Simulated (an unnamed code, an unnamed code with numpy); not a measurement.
# Carriers in Si

Wanted: the gap, valleys, effective masses and constant-relaxation-time transport of Si.

Method: DFT PBE, scalar-relativistic, plane waves, norm-conserving pseudopotentials, in the unnamed code.

**What experiment says.**

“Enhanced near-infrared absorber: two-step fabricated structured black silicon and its device application” (2018, pmc:6179974) reports for Si, diamond cubic, by absorptance spectroscopy with Tauc analysis (unstructured n-type silicon wafer, reference for black silicon, 300 K): band gap (indirect optical gap from Tauc plot of Kubelka-Munk function) 1.12 eV [Extrapolated Tauc tangent of Kubelka-Munk function at room temperature; phonon-assisted …].

Report form: the programs' logs are mostly left out.

The database entry behind the starting cell differs from later determinations by our own check (about 0.1 % short), so it need not match the best structure at ambient conditions.

### Step 1. The structure

It takes space group Fd-3m (No. 227, cubic). Conventional cell: a = 5.427 Å, b = 5.427 Å, c = 5.427 Å, α = 90.00°, β = 90.00°, γ = 90.00°. Nearest to Si lie 4 Si at 2.35 Å.

### Step 2. A first look on a coarse mesh

A coarse mesh with broad smearing shows cheaply whether there is a gap and how far the cell is from rest. The later settings follow from it.

input.yaml

```yaml
crystal:
  lattice:
    - [0.0, 2.71356, 2.71356]
    - [2.71356, 0.0, 2.71356]
    - [2.71356, 2.71356, 0.0]
  atoms:
    - { symbol: Si, position: [0.25, 0.25, 0.25] }
    - { symbol: Si, position: [0.0, 0.0, 0.0] }
kpoints:
  mp_grid: { grid: [6, 6, 6] }
hamiltonian:
  xc: pbe
  pseudopotentials: { kind: nc }
scf:
  occupations: { method: gaussian, width: 0.05 }
output:
  forces: true
  stress: true
  eigenvalues: true
```

Launch:

```sh
$ dft run input.yaml --threads 4 --pin off --max-ram 9216MiB --backend cpu --events-out ev --progress --plain --runs-dir out
```

The job ended after 0.3 s (4 threads of Intel Xeon at 2.70GHz, shared host; peak memory 0.25 GiB; 0.66 s of CPU time).

Numbers from this step:

| Property | Result |
| --- | --- |
| free energy | -230.2125 eV |
| pressure | 2.244 GPa |
| energy per atom | -115.1062 eV |
| volume per atom | 19.98 Å³ |
| VBM k | 0, 0, 0 |
| CBM k | 0, -0.5, -0.5 |
| gap on the ground-state mesh | 0.7004 eV |
| direct gap on the ground-state mesh | 2.552 eV |

The cell starts compressed (2.2 GPa), and the mesh shows a gap of 0.70 eV.

### Step 3. Run at the given cell

The cell keeps its given size, so that the results do not carry the functional's error in volume. Symmetry or small forces leave the ions in place.

input.yaml, the sections that differ from step 2:

```yaml
kpoints:
  mp_grid: { grid: [10, 10, 10] }
scf:
  occupations: { method: gaussian, width: 0.02 }
output:
  forces: true
  stress: true
  eigenvalues: true
  populations: true
# crystal, hamiltonian: as in step 2
```

Wall time 0.65 s (4 threads); peak memory 0.29 GiB; 1.7 s of CPU time.

This step gave:

- free energy: -230.2359 eV
- pressure: 2.171 GPa
- energy per atom: -115.1179 eV
- CBM k: 0, 0.4, 0.4
- gap on the ground-state mesh: 0.5739 eV
- direct gap on the ground-state mesh: 2.556 eV

Between step 2 and this run (k-mesh 10×10×10 and smearing width 0.02 eV) the value for the gap on the ground-state mesh moves from 0.700 eV to 0.574 eV.

### Step 4. Bands over the whole zone

A mesh of 16×16×16 points at fixed density shows where the extrema lie and feeds the interpolation.

input.yaml, the sections that differ from step 3:

```yaml
kpoints:
  mp_grid: { grid: [10, 10, 10] }
  band_path:
    path:
      - [[0.0, 0.0, 0.0], [0.5, 0.0, 0.5], [0.625, 0.25, 0.625]]
      - [[0.375, 0.375, 0.75], [0.0, 0.0, 0.0], [0.5, 0.5, 0.5], [0.5, 0.25, 0.75], [0.5, 0.0, 0.5]]
    npoints: 8
scf:
  occupations: { method: gaussian, width: 0.01 }
  n_extra_bands: 8
output:
  eigenvalues: true
  boltztrap: { nscf_kmesh: [16, 16, 16] }
checkpoint:
  read: start.run
  write: ck
  compress: false
  write_wavefunctions: false
  write_every: 100000
# crystal, hamiltonian: as in step 3
```

The job ended after 1.5 s (4 threads; peak memory 0.27 GiB).

Electronic bands along the path, in eV, zero at the Fermi level of the run; v1 is the highest filled band, c1 the lowest empty one:

| point | v3 | v2 | v1 | c1 | c2 | c3 | c4 |
| --- | --- | --- | --- | --- | --- | --- | --- |
| Γ | -0.29 | -0.29 | -0.29 | 2.27 | 2.27 | 2.27 | 3.08 |
| halfway | -3.81 | -2.18 | -2.18 | 0.84 | 2.84 | 5.47 | 5.47 |
| X | -8.12 | -3.15 | -3.15 | 0.42 | 0.42 | 9.82 | 9.82 |
| halfway | -7.97 | -3.83 | -3.04 | 0.54 | 1.56 | 8.77 | 9.16 |
| U | -7.53 | -4.60 | -2.72 | 0.91 | 3.84 | 7.18 | 7.73 |
| jump to K | -7.53 | -4.60 | -2.72 | 0.91 | 3.84 | 7.18 | 7.73 |
| halfway | -4.49 | -3.08 | -1.02 | 2.67 | 3.53 | 3.85 | 5.41 |
| Γ | -0.29 | -0.29 | -0.29 | 2.27 | 2.27 | 2.27 | 3.08 |
| halfway | -4.22 | -1.05 | -1.05 | 1.74 | 3.21 | 3.21 | 6.63 |
| L | -7.27 | -1.49 | -1.49 | 1.25 | 3.05 | 3.05 | 7.44 |
| halfway | -7.09 | -3.75 | -2.45 | 2.78 | 2.84 | 5.63 | 6.84 |
| W | -7.95 | -4.15 | -4.15 | 3.98 | 3.98 | 4.71 | 4.71 |
| halfway | -8.04 | -3.71 | -3.71 | 1.68 | 1.68 | 7.56 | 7.56 |
| X | -8.12 | -3.15 | -3.15 | 0.42 | 0.42 | 9.82 | 9.82 |

The path shows an indirect gap of 0.57 eV (valence top at Γ, conduction bottom between Γ and X). The least direct gap is 2.56 eV.

### Step 5. Locating the extrema

An extremum need not lie on a mesh point. Small steps around each candidate give slope and curvature, and a Newton step moves towards the true extremum.

input.yaml, the sections that differ from step 4:

```yaml
kpoints:
  mp_grid: { grid: [10, 10, 10] }
output:
  eigenvalues: true
  eigenstates:
    kpoints:
      - [0.0, 0.4375, 0.4375]
      - [0.0, 0.464563294, 0.464563294]
      - [0.027063294, 0.4375, 0.464563294]
      - [0.027063294, 0.464563294, 0.4375]
      - [0.019136639, 0.456636639, 0.475773277]
      - [-0.019136639, 0.456636639, 0.4375]
      - [0.019136639, 0.475773277, 0.456636639]
      - [-0.019136639, 0.4375, 0.456636639]
      - [0.038273277, 0.456636639, 0.456636639]
      - [0.0, 0.418363361, 0.456636639]
      - [0.0, 0.410436706, 0.410436706]
      - [-0.027063294, 0.4375, 0.410436706]
      - [-0.027063294, 0.410436706, 0.4375]
      - [-0.019136639, 0.418363361, 0.399226723]
      - [0.019136639, 0.418363361, 0.4375]
      - [-0.019136639, 0.399226723, 0.418363361]
      - [0.019136639, 0.4375, 0.418363361]
      - [-0.038273277, 0.418363361, 0.418363361]
      - [0.0, 0.456636639, 0.418363361]
# crystal, hamiltonian, scf, checkpoint: as in step 4
```

The job ended after 0.68 s (4 threads; peak memory 0.27 GiB).

### Step 6. Search between mesh points

input.yaml, the sections that differ from step 5:

```yaml
output:
  eigenvalues: true
  eigenstates:
    kpoints:
      - [0.0, 0.423177832, 0.423177832]
      - [0.0, 0.43219893, 0.43219893]
      - [0.009021098, 0.423177832, 0.43219893]
      - [0.009021098, 0.43219893, 0.423177832]
      - [0.00637888, 0.429556711, 0.435935591]
      - [-0.00637888, 0.429556711, 0.423177832]
      - [0.00637888, 0.435935591, 0.429556711]
      - [-0.00637888, 0.423177832, 0.429556711]
      - [0.012757759, 0.429556711, 0.429556711]
      - [0.0, 0.416798952, 0.429556711]
      - [0.0, 0.414156734, 0.414156734]
      - [-0.009021098, 0.423177832, 0.414156734]
      - [-0.009021098, 0.414156734, 0.423177832]
      - [-0.00637888, 0.416798952, 0.410420073]
      - [0.00637888, 0.416798952, 0.423177832]
      - [-0.00637888, 0.410420073, 0.416798952]
      - [0.00637888, 0.423177832, 0.416798952]
      - [-0.012757759, 0.416798952, 0.416798952]
      - [0.0, 0.429556711, 0.416798952]
# crystal, kpoints, hamiltonian, scf, checkpoint: as in step 5
```

Elapsed: 0.69 s, on 4 threads; peak memory 0.27 GiB; 1.9 s of CPU time.

### Step 7. Effective masses

Central differences along 13 directions give the curvature at each extremum. Two step lengths are used, which the caption names.

input.yaml, the sections that differ from step 6:

```yaml
output:
  eigenvalues: true
  eigenstates:
    kpoints:
      - [0.0, 0.420886641, 0.420886641]
      - [0.0, 0.424341653, 0.424341653]
      - [0.003455012, 0.420886641, 0.424341653]
      - [0.003455012, 0.424341653, 0.420886641]
      - [0.002443062, 0.423329703, 0.425772765]
      - [-0.002443062, 0.423329703, 0.420886641]
      - [0.002443062, 0.425772765, 0.423329703]
      - [-0.002443062, 0.420886641, 0.423329703]
      [... 151 more points cut here ...]
# crystal, kpoints, hamiltonian, scf, checkpoint: as in step 6
```

Wall time 1.3 s (4 threads); peak memory 0.27 GiB.

This step gave:

```yaml
gap: 0.5648 eV
least_direct_gap_at_the_extrema: 2.556 eV
```

Principal masses from central differences at 0.008 and 0.03 1/Å; none where several bands meet, where no mass tensor could be fitted or where the gap at the point is too small for a parabola. Band extrema:

```csv
band,point,k1,k2,k3,valleys in the zone,degeneracy,E - E_VBM (eV),direct gap there (eV),m1 (m_e),m2 (m_e),m3 (m_e),DOS mass of one valley (m_e),conductivity mass (m_e),non-parabolicity (1/eV)
conduction,Γ-X 0.84,0,0.4209,0.4209,6,1,0.5648,3.328,0.193,0.193,0.957,0.33,0.263,-
conduction,L,0,0,-0.5,4,1,1.535,2.739,0.128,0.128,1.85,0.312,0.186,-
valence,Γ,0,0,0,1,3,0,2.556,-,-,-,-,-,-
```

Cartesian directions of the cell. Directional masses, by row:

```
      band     point  branch from the edge  offset from the edge (eV)  m along 100 (m_e)  m along 010 (m_e)  m along 001 (m_e)  m along 110 (m_e)  m along 101 (m_e)  m along 011 (m_e)  m along 111 (m_e)
conduction  Γ-X 0.84                     1                          0              0.958              0.193              0.193              0.322              0.322              0.193              0.264
conduction         L                     1                          0              0.186              0.186              0.186              0.338              0.128              0.128              0.143
   valence         Γ                     1                          0               0.26               0.26               0.26               2.64               2.64               2.64               0.66
   valence         Γ                     2                          0               0.26               0.26               0.26               0.26               0.26               0.26               0.66
   valence         Γ                     3                          0              0.167              0.167              0.167              0.106              0.106              0.106             0.0943
```

Band alignment, in eV, zero at the valence-band maximum:

|  | energy (eV) |
| --- | --- |
| conduction Γ-X 0.84 | 0.56 |
| conduction L | 1.53 |
| valence Γ | 0.00 |
| valence Γ | 0.00 |
| valence Γ | 0.00 |

The refined gap is 0.565 eV, 9 meV under the value on the ground-state mesh, which misses an extremum. The valence top is threefold here, which spin–orbit coupling would split.

### Step 8. Boltzmann transport at constant relaxation time

The bands are interpolated by star functions and summed on a fine mesh. With rigid bands and one relaxation time τ, the Seebeck coefficient is free of τ and the conductivities scale with it.

This step: DFT PBE, scalar-relativistic, plane waves, norm-conserving pseudopotentials (unnamed code with numpy post-processing).

This step gave:

```yaml
hole_density_of_states_mass_at_300_k: 0.929 m_e, all valleys
electron_density_of_states_mass_at_300_k: 1.1 m_e, all valleys; rough where light
gap_used: 0.5648 eV
```

Rigid bands, constant relaxation time; rows that the mesh does not resolve are left out; x, y and z agree. Transport, by row, the first 40 of 48 rows:

| T (K) | doping (cm^-3, + holes) | mu - E_VBM (eV) | S x (uV/K) | sigma/tau x (1/(Ω m s)) | kappa_e/tau x (W/(m K s)) | S² sigma/tau x (W/(m K² s)) | R_H, B along z (cm³/C) | Lorenz number (1e-8 V²/K²) | conductivity mass (m_e) | minority/majority carriers | mean S with tau ~ 1/DOS (uV/K) |
| --- | --- | --- | --- | --- | --- | --- | --- | --- | --- | --- | --- |
| 300 | -1.00e21 | 0.8278 | -50.2 | 7.79e19 | 5.54e14 | 1.96e11 | -0.00334 | 2.37 | 0.362 | 2.80e-16 | -31.1 |
| 300 | -3.00e20 | 0.6989 | -80.2 | 2.56e19 | 1.83e14 | 1.64e11 | -0.0156 | 2.38 | 0.331 | 1.40e-13 | -33.4 |
| 300 | -1.00e20 | 0.6263 | -129.4 | 9.49e18 | 6.11e13 | 1.59e11 | -0.0524 | 2.15 | 0.297 | 6.80e-12 | -78.3 |
| 300 | -3.00e19 | 0.5751 | -212.4 | 3.00e18 | 1.77e13 | 1.35e11 | -0.18 | 1.97 | 0.282 | 1.60e-10 | -159.5 |
| 300 | -1.00e19 | 0.5404 | -300.5 | 1.02e18 | 5.79e12 | 9.18e10 | -0.542 | 1.9 | 0.277 | 1.90e-9 | -246.6 |
| 300 | -3.00e18 | 0.507 | -401.9 | 3.07e17 | 1.72e12 | 4.96e10 | -1.81 | 1.87 | 0.276 | 2.30e-8 | -347.6 |
| 300 | -1.00e18 | 0.478 | -495.9 | 1.02e17 | 5.73e11 | 2.52e10 | -5.43 | 1.87 | 0.275 | 2.10e-7 | -441.5 |
| 300 | -1.00e17 | 0.4182 | -694 | 1.02e16 | 5.76e10 | 4.94e9 | -54.3 | 1.87 | 0.275 | 2.10e-5 | -639.6 |
| 300 | 1.00e17 | 0.1399 | 716.6 | 8.55e15 | 6.05e10 | 4.39e9 | 66 | 2.36 | 0.329 | 2.10e-5 | 625.7 |
| 300 | 1.00e18 | 0.08 | 518.7 | 8.57e16 | 6.02e11 | 2.31e10 | 6.59 | 2.34 | 0.329 | 2.10e-7 | 427.7 |
| 300 | 3.00e18 | 0.0508 | 425 | 2.58e17 | 1.81e12 | 4.67e10 | 2.19 | 2.34 | 0.327 | 2.30e-8 | 333.8 |
| 300 | 1.00e19 | 0.017 | 325 | 8.74e17 | 6.06e12 | 9.23e10 | 0.646 | 2.31 | 0.322 | 1.80e-9 | 233.1 |
| 300 | 3.00e19 | -0.0184 | 240.1 | 2.70e18 | 1.81e13 | 1.56e11 | 0.208 | 2.23 | 0.313 | 1.50e-10 | 149.9 |
| 300 | 1.00e20 | -0.0671 | 157.7 | 9.33e18 | 5.60e13 | 2.32e11 | 0.058 | 2 | 0.302 | 7.10e-12 | 94.7 |
| 300 | 3.00e20 | -0.1326 | 83.9 | 2.76e19 | 1.66e14 | 1.95e11 | 0.0175 | 2 | 0.306 | 1.90e-13 | 69.2 |
| 300 | 1.00e21 | -0.2881 | 33.8 | 7.96e19 | 5.72e14 | 9.07e10 | 0.00467 | 2.39 | 0.354 | 1.40e-16 | 15 |
| 600 | -1.00e21 | 0.8178 | -92.2 | 7.80e19 | 1.05e15 | 6.64e11 | -0.00344 | 2.25 | 0.361 | 1.10e-8 | -57.6 |
| 600 | -3.00e20 | 0.6759 | -151 | 2.49e19 | 3.37e14 | 5.68e11 | -0.0143 | 2.25 | 0.339 | 5.50e-7 | -87 |
| 600 | -1.00e20 | 0.5888 | -221.9 | 8.77e18 | 1.14e14 | 4.32e11 | -0.0476 | 2.17 | 0.321 | 8.90e-6 | -151.7 |
| 600 | -3.00e19 | 0.5143 | -315.3 | 2.70e18 | 3.46e13 | 2.69e11 | -0.164 | 2.13 | 0.313 | 1.30e-4 | -244.1 |
| 600 | -1.00e19 | 0.4539 | -405.3 | 9.11e17 | 1.27e13 | 1.50e11 | -0.495 | 2.32 | 0.31 | 0.0012 | -334.1 |
| 600 | -3.00e18 | 0.3909 | -490.3 | 2.81e17 | 7.76e12 | 6.75e10 | -1.57 | 4.6 | 0.305 | 0.014 | -421.2 |
| 600 | -1.00e18 | 0.3386 | -468.2 | 1.12e17 | 1.22e13 | 2.45e10 | -3.3 | 18.2 | - | 0.1 | -413.4 |
| 600 | -1.00e17 | 0.2866 | -86.2 | 6.49e16 | 1.94e13 | 4.83e8 | -0.714 | 49.7 | - | 0.76 | -87.3 |
| 600 | 1.00e17 | 0.2721 | 84.6 | 6.48e16 | 1.94e13 | 4.63e8 | 1.36 | 50 | - | 0.76 | 63.4 |
| 600 | 1.00e18 | 0.2202 | 475.5 | 1.10e17 | 1.22e13 | 2.49e10 | 3.79 | 18.4 | - | 0.1 | 413.8 |
| 600 | 3.00e18 | 0.1678 | 501.3 | 2.76e17 | 7.25e12 | 6.94e10 | 1.79 | 4.37 | 0.31 | 0.014 | 432.5 |
| 600 | 1.00e19 | 0.105 | 416.5 | 8.98e17 | 1.07e13 | 1.56e11 | 0.561 | 1.98 | 0.314 | 0.0012 | 348.2 |
| 600 | 3.00e19 | 0.0447 | 324.9 | 2.70e18 | 2.85e13 | 2.85e11 | 0.186 | 1.76 | 0.314 | 1.30e-4 | 260.8 |
| 600 | 1.00e20 | -0.0292 | 225.6 | 8.98e18 | 9.36e13 | 4.57e11 | 0.0543 | 1.74 | 0.314 | 9.10e-6 | 174.6 |
| 600 | 3.00e20 | -0.1164 | 139.4 | 2.64e19 | 2.91e14 | 5.12e11 | 0.0172 | 1.84 | 0.321 | 5.60e-7 | 108 |
| 600 | 1.00e21 | -0.2798 | 67.4 | 7.84e19 | 1.05e15 | 3.56e11 | 0.00474 | 2.24 | 0.359 | 7.10e-9 | 37.4 |
| 900 | -1.00e21 | 0.8005 | -127.5 | 7.79e19 | 1.51e15 | 1.27e12 | -0.00348 | 2.15 | 0.362 | 5.30e-6 | -83.9 |
| 900 | -3.00e20 | 0.6398 | -203 | 2.44e19 | 4.73e14 | 1.00e12 | -0.0134 | 2.16 | 0.347 | 1.40e-4 | -135.7 |
| 900 | -1.00e20 | 0.5318 | -282.7 | 8.38e18 | 1.76e14 | 6.70e11 | -0.0427 | 2.33 | 0.337 | 0.0017 | -208.2 |
| 900 | -3.00e19 | 0.4313 | -359.3 | 2.64e18 | 1.06e14 | 3.41e11 | -0.135 | 4.45 | 0.326 | 0.02 | -284.2 |
| 900 | -1.00e19 | 0.3541 | -324.5 | 1.14e18 | 1.55e14 | 1.20e11 | -0.238 | 15.1 | - | 0.14 | -260.5 |
| 900 | -3.00e18 | 0.3042 | -145.3 | 8.04e17 | 2.05e14 | 1.70e10 | -0.113 | 28.3 | - | 0.52 | -108.2 |
| 900 | -1.00e18 | 0.2871 | -51.5 | 7.68e17 | 2.13e14 | 2.04e9 | -0.00468 | 30.8 | - | 0.8 | -28.3 |
| 900 | -1.00e17 | 0.2792 | -6 | 7.64e17 | 2.14e14 | 27100000 | 0.0504 | 31.1 | - | 0.98 | 10.4 |

Mean of the diagonal. The Seebeck coefficient by p-type doping:

```csv
p-type doping (cm^-3),300 K (μV/K),600 K (μV/K),900 K (μV/K)
1.0e17,717,84.6,4.2
1.0e18,519,476,49.7
3.0e18,425,501,143
1.0e19,325,416,318
3.0e19,240,325,348
1.0e20,158,226,268
3.0e20,83.9,139,181
1.0e21,33.8,67.4,99.7
```

The density of states by energy, zero at the valence-band maximum; read off at these points:

energy (eV), density of states (states/eV/cell) and a bar:
```
    -1.50       1.13 ##########################
    -1.48       1.28 ##############################
    -1.44       1.27 ##############################
    -1.40       1.19 ############################
    -1.34       1.20 ############################
    -1.30       1.23 #############################
    -1.20       1.20 ############################
    -1.10       0.81 ###################
    -1.00       0.71 #################
    -0.90       0.53 ############
    -0.80       0.48 ###########
    -0.70       0.41 ##########
    -0.60       0.40 #########
    -0.50       0.38 #########
    -0.40       0.30 #######
    -0.30       0.24 ######
    -0.20       0.15 ####
    -0.10       0.16 ####
     0.00       0.01 
     0.10       0.00 
     0.20       0.00 
     0.30       0.00 
     0.40       0.00 
     0.50       0.00 
     0.60       0.05 #
     0.70       0.14 ###
     0.80       0.27 ######
     0.90       0.33 ########
     1.00       0.38 #########
     1.10       0.45 ###########
     1.20       0.42 ##########
     1.30       0.54 #############
     1.40       0.55 #############
     1.50       0.60 ##############
     1.60       0.76 ##################
     1.70       0.86 ####################
     1.80       1.02 ########################
     1.90       1.08 #########################
     2.00       1.22 #############################
```

The hot, lightly doped rows show conduction by both carriers. Its onset is set by the gap, which a semilocal level does not get right.

Settings: bands on 16×16×16 points, 940 star functions (5 a point), sums on 99×99×99; no shift of the gap.

The thermal density-of-states mass of electrons, 1.1 mₑ, agrees with 1.1 mₑ from the curvature and the valley count.

### Step 9. What came out

```yaml
gap: 0.565 eV, indirect
valence_band_maximum: Γ
conduction_band_minimum: Γ–X at 0.84
electron_masses_m: 0.193, 0.193, 0.957
electron_valleys: 6
hole_masses_along_100_from_the_top_branch_down_m: 0.26, 0.26, 0.167
hole_masses_along_111_from_the_top_branch_down_m: 0.66, 0.66, 0.0943
seebeck_coefficient_at_300_k_n_type_1e19_cm_minus3_x_y_z: -300, -300, -300 µV/K
seebeck_coefficient_at_300_k_p_type_1e19_cm_minus3_x_y_z: 325, 325, 325 µV/K
```

What this shows: Si has an indirect gap of 0.56 eV at this level, from Γ to Γ–X at 0.84, with conductivity masses of 0.26 mₑ (from the curvature) for electrons and 0.33 mₑ (thermal average) for holes. The conduction valley is strongly anisotropic: its heaviest mass is 5.0 times its lightest. The valence top is 3-fold degenerate, so holes have several branches whose masses depend on direction. At 1e20 cm⁻³ and 300 K the power factor over τ is larger for holes, by a factor of 1.5; equal relaxation times are assumed, which favours heavy bands. At low doping and high temperature, carriers excited across this gap cut the Seebeck coefficient and raise the Lorenz number. Between 1e17 and 1e18 cm⁻³ the Seebeck coefficient of holes falls by 198 µV/K, the (k/e) ln 10 = 198 µV/K a decade of a non-degenerate gas. At 300 K and 1e18 cm⁻³ the holes give a Lorenz number of 2.34e-8 V²/K², against 1.86e-8 for one parabolic band: non-parabolic or further bands raise it, and so does an edge that the interpolation resolves poorly, so the value is rough. Semilocal functionals usually give gaps that are too small, and light masses that are too light along with them. The cell is held at the given size, where this functional leaves a pressure of 2.2 GPa; gaps, masses and elastic constants belong to that cell. Without spin–orbit coupling the valence top is threefold; the coupling would split off one band and change the heavy-hole masses.

Calculation against experiment:

| quantity | measured | PBE norm-conserving |
| --- | --- | --- |
| band gap (least gap) (eV) | 1.12 | 0.56 (-0.56 eV) |

Measured values from pmc:6179974 (2018).

Verdict: The band gap is off by -0.56 eV: a clear miss. Local and semilocal functionals usually give gaps below the measured ones. An optical gap can lie under the band gap by the exciton's binding. Zero-point and thermal motion shift the measured gap.

[Launcher and loader lines and one remark on files are left out of these logs.]

[Logs are printed without paths, hosts, clocks, repeated set-up lines and the standing remarks that a program may print on its own settings, such as how far it seeks lower states.]

[Hosts, paths, dates, database ids (printed as entryN), source tags and the programs' standing remarks are cut or masked in the printed files.]
